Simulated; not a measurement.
# GaN (P6_3mc): Sb_N, q = −1, part 2 of 3

Aim: the structure, spin and electronic states of Sb_N in GaN (P6_3mc) with charge −1. The model is a cell of 72 host atoms with 1 N taken out and 1 Sb put in.

Plane-wave PAW DFT, r2SCAN; relaxation and single points of a defect supercell at fixed charge in a uniform background.

So far: Set-up; Relaxing the atoms, r2SCAN.

## Step 2: Relaxing the atoms, r2SCAN (continued)

Level of this step: plane-wave PAW DFT, r2SCAN; relaxation of all atoms of a defect supercell at fixed charge in a uniform background; PAW set soft_1.

The steps of the relaxation:

| step | energy less that of the first step (eV) | largest force component (eV/Å) |
| --- | --- | --- |
| 1 | 0.0000 | 16.2136 |
| 2 | -7.7282 | 5.0409 |
| 3 | -10.6050 | 0.8878 |
| 4 | -10.7234 | 0.2306 |
| 5 | -10.7268 | 0.0904 |
| 6 | -10.7289 | 0.0144 |
| 7 | -10.7289 | 0.0144 |

The atoms that moved most (Å, from the sites as typed, ahead of the random displacement):

| atom | dx | dy | dz | length |
| --- | --- | --- | --- | --- |
| Ga33 | 0.005 | -0.004 | -0.488 | 0.488 |
| Ga58 | 0.311 | 0.180 | 0.161 | 0.394 |
| Ga34 | -0.310 | 0.177 | 0.157 | 0.390 |
| Ga26 | -0.003 | -0.345 | 0.159 | 0.380 |
| N60 | 0.071 | 0.039 | -0.137 | 0.159 |
| N28 | 0.001 | -0.081 | -0.135 | 0.157 |
| N36 | -0.063 | 0.037 | -0.134 | 0.152 |
| N32 | -0.001 | -0.069 | 0.123 | 0.141 |

The largest force component ends at 0.0144 eV/Å, within the tolerance of 0.02 eV/Å. The energy fell by 10.73 eV, counted from the randomly displaced start.

Neighbours of Sb35 at the end:

| atom | distance (Å) |
| --- | --- |
| Ga26 | 2.355 |
| Ga58 | 2.355 |
| Ga34 | 2.356 |
| Ga33 | 2.376 |
| Ga37 | 3.253 |
| N67 | 3.253 |
| N43 | 3.257 |
| N59 | 3.260 |
| N27 | 3.265 |
| N11 | 3.265 |
| N3 | 3.266 |
| N36 | 3.274 |
| N60 | 3.279 |
| N28 | 3.286 |

## Step 3: Levels and charges at this geometry

The relaxed structure is kept and the sampling changed to a 2×2×2 shifted mesh. This run also reports how far each state near the gap is spread, and the spin density at the nuclei.

The sampling is now a 2×2×2 shifted mesh.

The input, qm1_M1.point/input.yaml:

```yaml
crystal:
  checkpoint: "../qm1_M1.relax.run"
  host: checkpoint
total_charge: -1
basis:
  ecutwfc: 500
  xc_grid: 2
hamiltonian:
  xc: r2scan
  pseudopotentials: { kind: paw, paw: { folder: soft_1 } }
kpoints:
  mp_grid: { grid: [2, 2, 2], shift: [0.5, 0.5, 0.5] }
magnetization:
  spin_polarized: true
  initial_magnetization: 1
  spin_locking: { lock_magnetization: hard }
scf:
  occupations: { method: fermi_dirac, width: 0.01 }
  max_iter: 60
output:
  forces: true
  eigenvalues: true
  charged_corrections:
    epsilon: [5.83, 5.83, 6.02]
    static_epsilon: [10.1, 10.1, 11.19]
    defect_position: [0.555556, 0.444444, 0.437947]
  eigenstates: { localisation: true }
  populations: true
  efg: {}
  band_densities: [{ bands: [v1, v1] }, { bands: [c1, c1] }]
  write_density: true
  write_potential: true
  volumetric_format: npy
  elf: true
checkpoint:
  read: "../qm1_M1.relax.run"
  write: "../qm1_M1.point.run"
  compress: false
  write_wavefunctions: false
  write_every: 100000
```

On the command line:

```console
> dft run input.yaml --threads 4 --pin off --max-ram 15073MiB --backend cpu --events-out ev --progress --plain --runs-dir out
```

Numbers of over 12 decimals in the logs are rounded to 6 here.

The log of the run:

```text
[...]
crystal.checkpoint: the structure is that of <dir>, a `relax` run, at its step 7: its result, under r2scan at a charge of -1 e; 72 atoms read, 0 with a starting moment; crystal.structure_sha256 for this input is
Sb: output.efg is read without spin–orbit coupling, which moves field gradients at and beside such atoms by some per cent and up to a factor of two; PAW files take it under magnetization.noncollinear and magnetization.spin_orbit
[...]
Crystal: 72 atoms, lattice volume = 818.845 Å³
Basis set: ecut = 500 eV, 20899 PW (Γ), exchange–correlation on 144×144×160 points (8 copies of the dense FFT grid, shifted against one another)
Bands: 402, of which v1, the nominal top of the filled ones, is band 330 counted from 1 (329 counted from 0)
Symmetry: 1 space group operations
[...]
k-points: 4 of 8 (time reversal used)
[...]
Stability of the state it starts from, as read at its close in the collinear treatment: not read, because the mixer in use, unlike msr1, does not test its closes by its own steps (another_mixer); its run was given moments
Starting moments: Σ|m| = 1 μB on 72 of 72 sites; this step starts from the density that it was given
[...]
SCF iter  10: F=-156444.143858 eV  HF=-156444.143858 eV  |F-HF|=8.93e-9  |Δ(HF+E_count)|=   3.04e-8  Δρ=1.48e-6 (↑1.46e-6 ↓1.48e-6)  dr2=3.86e-8  dr2_τ=2.10e-10  dr2_m=4.50e-10  M=1.000 μB ∫|m|=1.092 μB  ethr=1.52e-11  ⟨swp⟩=7.0  Hψ=17262  notcnv=0
SCF 1 converged in 10 iterations: F = -156444.143858 eV  dr2 = 3.86e-8
[...]
this state was not tested for a lower state beside it, because the mixer in use, unlike msr1, does not test its closes by its own steps (another_mixer; see scf.mixing.algorithm and scf.lower_state_search)
SCF converged after 10 iterations
Magnetization: 1.0000 μB (330.0000 up, 329.0000 down)
Absolute magnetization: 1.0529 μB (∫|ρ↑−ρ↓|, with the PAW one-centre terms)
[...]
Per-site moments (μB) at R_I (Å): [(0.0022965, 0.802140), (0.00270973, 0.800688), (0.012269, 0.782247), [... 69 left out ...]
Free energy (F): -156444.143858 eV
[...]
Internal energy: -156444.143858 eV  (E = F + TS)
E sigma→0 (E₀):  -156444.143858 eV
Fermi energy:    13.345714 (↑ 13.884735, ↓ 11.984857) eV
[...]
--- Forces (eV/Å), atoms counted from 1 ---
  atom   1  Ga    -0.02677929     0.00337765    -0.01543993
  atom   2  Ga    -0.00457807    -0.01122247     0.00151732
  atom   3  N     -0.01324880    -0.06051954     0.00575360
  [... 22 atoms left out ...]
  atom  26  Ga     0.02691726     0.02796151     0.01880005
  atom  27  N      0.00119177    -0.01321576    -0.00818477
  [... 5 atoms left out ...]
  atom  33  Ga    -0.01377383     0.01287232     0.00655071
  atom  34  Ga     0.04702995    -0.02075701     0.00499646
  atom  35  Sb    -0.00068291    -0.01578534     0.00676673
  [... 1 atom left out ...]
  atom  37  Ga    -0.00173359     0.00512908     0.00038237
  [... 20 atoms left out ...]
  atom  58  Ga    -0.05638229    -0.05654021    -0.00522588
  atom  59  N     -0.00025064     0.01495500     0.02880218
  [... 7 atoms left out ...]
  atom  67  N      0.04191518     0.03226255     0.00362625
  [... 5 atoms left out ...]
  max |Σ_I F_I| component: 6.28e-3 eV/Å
--- PAW observables at the nuclei: V_zz in 10²¹ V/m², potentials from the cell's mean, atoms counted from 1 ---
  [... 4 lines on atoms farther from the defect left out ...]
  atom   3  N  V_zz =    -2.763998   η = 0.5015   by run symmetry: allowed
            electrostatic potential = -518.597743 V   contact ρ = 1412.703341 e/Å³   contact ρ_s (e/Å³): all electrons +0.498995, valence +0.489100
  [... 44 lines on atoms farther from the defect left out ...]
  atom  26  Ga V_zz =    +0.424419   η = 0.6399   by run symmetry: allowed
[...]
atom  27  N  V_zz =    -2.641103   η = 0.5261   by run symmetry: allowed
[...]
atom  33  Ga V_zz =    +3.082589   η = 0.0846   by run symmetry: allowed
[...]
atom  34  Ga V_zz =    +0.595290   η = 0.3973   by run symmetry: allowed
[...]
atom  35  Sb V_zz =    +3.907934   η = 0.2283   by run symmetry: allowed
[...]
atom  37  Ga V_zz =    +2.456827   η = 0.0813   by run symmetry: allowed
[...]
atom  58  Ga V_zz =    +0.472048   η = 0.4476   by run symmetry: allowed
[...]
atom  59  N  V_zz =    -2.691024   η = 0.5430   by run symmetry: allowed
[...]
atom  67  N  V_zz =    -2.823359   η = 0.5287   by run symmetry: allowed
[...]
F Makov-Payne    = n/a  (the rows are of the electrons' constant alone; dft place-levels tells what screens the charge)
[...]
--- Band table (eV; the first three rows and the last of 8) ---
[...]
[... further k-points left out ...]
--- Löwdin populations: 72 sites ---
  site symbol       q [e]    m [muB]
     0     Ga     12.1583     0.0109
     1     Ga     12.1514     0.0116
     2      N      5.8265     0.0144
  [... 22 atoms left out ...]
    25     Ga     12.4226     0.0264
    26      N      5.8262     0.0141
  [... 5 atoms left out ...]
    32     Ga     12.3858     0.0147
    33     Ga     12.4245     0.0298
    34     Sb     14.8965    -0.0015
  [... 1 atom left out ...]
    36     Ga     12.1708     0.0264
  [... 20 atoms left out ...]
    57     Ga     12.4241     0.0300
    58      N      5.8259     0.0149
  [... 7 atoms left out ...]
    66      N      5.8267     0.0153
  [... 5 atoms left out ...]
  spilling = 0.001782 (of n_electrons = 659.000000)
--- Band densities, each state counted as filled ---
  window                                       electrons  max residual (eV)  cut levels
  bands: [v1, v1]                    1.000000 + 1.000000             1.8e-4           0
  bands: [c1, c1]                    1.000000 + 1.000000             1.9e-4           0
```

Elapsed: 8.9 min, on 4 threads of Arm Neoverse V1, shared host; peak memory 8.2 GiB; 33 min of CPU time.

Under r2SCAN at a 2×2×2 shifted mesh the largest force component on this structure is 0.06 eV/Å.

States next to the filling edge at the first k-point, on the run's own zero (eigenstates.tsv). The participation number counts the atoms that a state is spread over, of 72; bands count from 0.

| spin | band | energy (eV) | occupation | participation | largest share on | share |
| --- | --- | --- | --- | --- | --- | --- |
| down | 323 | 9.213 | 1.00 | 37.1 | N44 | 0.05 |
| down | 324 | 9.385 | 1.00 | 42.9 | N20 | 0.04 |
| down | 325 | 9.435 | 1.00 | 42.7 | N52 | 0.04 |
| down | 326 | 10.262 | 1.00 | 9.0 | Sb35 | 0.29 |
| down | 327 | 10.407 | 1.00 | 9.2 | Sb35 | 0.28 |
| down | 328 | 10.653 | 1.00 | 8.2 | Sb35 | 0.29 |
| down | 329 | 13.680 | 0.00 | 65.8 | N19 | 0.03 |
| down | 330 | 14.303 | 0.00 | 43.9 | Ga26 | 0.07 |
| down | 331 | 14.424 | 0.00 | 50.9 | Ga34 | 0.06 |
| down | 332 | 14.642 | 0.00 | 62.5 | Ga58 | 0.04 |
| down | 333 | 14.704 | 0.00 | 62.9 | Ga33 | 0.03 |
| up | 324 | 9.359 | 1.00 | 42.9 | N20 | 0.04 |
| up | 325 | 9.410 | 1.00 | 42.5 | N52 | 0.04 |
| up | 326 | 10.242 | 1.00 | 8.9 | Sb35 | 0.29 |
| up | 327 | 10.387 | 1.00 | 9.2 | Sb35 | 0.28 |
| up | 328 | 10.631 | 1.00 | 8.2 | Sb35 | 0.29 |
| up | 329 | 13.601 | 1.00 | 64.0 | Ga58 | 0.03 |
| up | 330 | 14.206 | 0.00 | 41.1 | Ga26 | 0.07 |
| up | 331 | 14.343 | 0.00 | 46.9 | Ga34 | 0.07 |
| up | 332 | 14.583 | 0.00 | 59.5 | Ga58 | 0.05 |
| up | 333 | 14.652 | 0.00 | 62.3 | N28 | 0.03 |
| up | 334 | 14.764 | 0.00 | 61.3 | Ga34 | 0.03 |

Löwdin populations of the atoms near the centre, and their excess over far atoms of the same element, which can also hold differences between inequivalent host sites (the log counts sites from 0):

| atom | distance from the centre (Å) | electrons | excess |
| --- | --- | --- | --- |
| Sb35 | 0.07 | 14.897 | - |
| Ga26 | 2.32 | 12.423 | 0.256 |
| Ga34 | 2.34 | 12.424 | 0.258 |
| Ga58 | 2.34 | 12.424 | 0.257 |
| Ga33 | 2.44 | 12.386 | 0.219 |
| Ga37 | 3.19 | 12.171 | 0.004 |
| N3 | 3.26 | 5.827 | -0.005 |
| N27 | 3.26 | 5.826 | -0.006 |

The atoms' spheres hold 0.57 of the 1 μB, none over 0.03 μB.

Isotropic hyperfine couplings from the contact spin densities (Fermi contact term with core polarisation, no dipolar part), the largest:

| atom | isotope | distance from the centre (Å) | contact spin density (e/Å³) | A (MHz) |
| --- | --- | --- | --- | --- |
| Ga37 | 69Ga | 3.19 | 2.14 | 341.6 |
| Ga17 | 69Ga | 5.85 | 0.903 | 143.9 |
| Ga66 | 69Ga | 3.73 | 0.880 | 140.3 |
| Ga2 | 69Ga | 3.73 | 0.860 | 137.1 |
| Ga50 | 69Ga | 3.72 | 0.828 | 132.0 |
| Ga65 | 69Ga | 3.73 | 0.786 | 125.3 |
| Ga1 | 69Ga | 3.73 | 0.752 | 120.0 |
| Ga41 | 69Ga | 3.73 | 0.744 | 118.5 |
| Ga9 | 69Ga | 3.73 | 0.735 | 117.2 |
| Ga57 | 69Ga | 3.73 | 0.730 | 116.3 |

Spin density in the ac plane at fractional y = 0.444, through the centre, with atoms of Ga and N and Sb within 0.45 Å of it.

Ten even steps from '_' (-1.46 × 1e-2 e/Å³) to '@' (2.82 × 1e-2 e/Å³), each cell a mean:
```
--------==++++==----------==****++------------++++++--
--------==##**++----------++@@@@##----------==++##**--
----------==++==------------++**==------------==++==--
------------------------------------------------------
------------------------======--====------------------
----------::::----------====..__--==----------::::----
--------------------------==::..----------------------
----------------------------======--------------------
------------------------------------------------------
------------------------------------------------------
------------------------------------------------------
------------------------------------------------------
--------==**##++------------------------------++##++==
--------==**##++----------------------------==****++==
----------====--------------------------------====----
------------------------------------------------------
------------------------------------------------------
----------::::--------------------------------::::----
------------::----------------::----------------::----
------------------------------------------------------
--------------------------========--------------------
--------------------------========--------------------
------------------------------------------------------
------------------------------------------------------
```
Columns run along a (9.5 Å), rows up along c (10.4 Å). Atoms in or near the plane, at fractional coordinates: Ga at (0.22, 0.25), N at (0.21, 0.44), Ga at (0.22, 0.75), N at (0.22, 0.94), Ga at (0.56, 0.20), Sb at (0.56, 0.43), Ga at (0.56, 0.75), N at (0.56, 0.94), Ga at (0.89, 0.25), N at (0.90, 0.44), Ga at (0.89, 0.75), N at (0.89, 0.94).

(Continued in part 3 of 3.)

[Logs are printed without paths, hosts, clocks, repeated set-up lines and the standing remarks that a program may print on its own settings, such as how far it seeks lower states.]

[Hosts, paths, dates, database ids (printed as entryN), source tags and the programs' standing remarks are cut or masked in the printed files.]

[A defect's name tells the site on which it was built; relaxed atoms can leave that site.]

[For some hosts the program warned that the k-mesh of the response run may be too coarse for force constants and the static dielectric constant; such warnings are not shown here.]
